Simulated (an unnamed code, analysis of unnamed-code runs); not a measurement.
# Calculated records

**AlN (P6_3mc):V_N (0), core-level shifts**

The cell holds 71 atoms: 36 Al and 35 N. Cell: a = 9.389 Å, b = 9.389 Å, c = 10.035 Å, α = 90.0°, β = 90.0°, γ = 120.0°. It derives from AlN (space group P6_3mc). Nearest the centre at fractional (0.556, 0.444, 0.440): Al57 at 1.83 Å, Al34 at 1.89 Å, Al26 at 1.89 Å, Al33 at 1.99 Å, N63 at 3.05 Å, Al36 at 3.07 Å, N42 at 3.09 Å, N27 at 3.09 Å.

| Item | Value |
| --- | --- |
| method | plane-wave PAW DFT, PBE; core-level binding energies by total-energy differences with a full core hole, atom by atom; PAW set soft_1 |
| program | unnamed code |
| settings | cutoff 420 eV, 1×1×1 k-mesh, smearing width 0.01 eV, host energy dense -462.13 eV/atom, host miss at planned k 0.0460777 eV/atom, planned k 1x1x1 Gamma-centred, labelled N_a: 53, Al_b: 13, Al_c: 56, Al_d: 32, N_e: 62, Al_f: 35, N_g: 65, PAW set soft 1, cell from the host's, relaxed in a run of its own |
| cost | 1 run, 1.8 min in all on 4 threads of Arm Neoverse V2, shared host (the runs of this entry) |
| notes | In doubt: the core-hole state may not be the lowest, which bears on core levels. The run is spin-polarised, with a total moment of 1.00 μB a cell (absolute 1.10). One k-point samples the zone, so gaps and level spacings can miss the band edges. Keep in mind: sampling at the zone centre alone can move energies of charged and open-shell states by tenths of an eV or more in cells of this size; PBE makes the gap too small and tends to spread out bound carriers. |
| shift of Al 2p on Al33, 2.0 Å from the centre | -0.35 eV |
| shift of N 1s on N63, 3.1 Å from the centre | -0.10 eV |
| shift of Al 2p on Al36, 3.1 Å from the centre | -0.08 eV |
| shift of Al 2p on Al57, 1.8 Å from the centre | +0.01 eV |

The largest shift is -0.35 eV, on Al33: a lower binding energy, as for an atom that has gained charge or whose hole is screened by the defect's electrons. Total-energy differences hold the final-state screening. The far atom is only some ångströms off, so it stands for the bulk roughly; holes see their images.

[Hosts, paths, dates, database ids (printed as entryN), source tags and the programs' standing remarks are cut or masked in the printed files.]
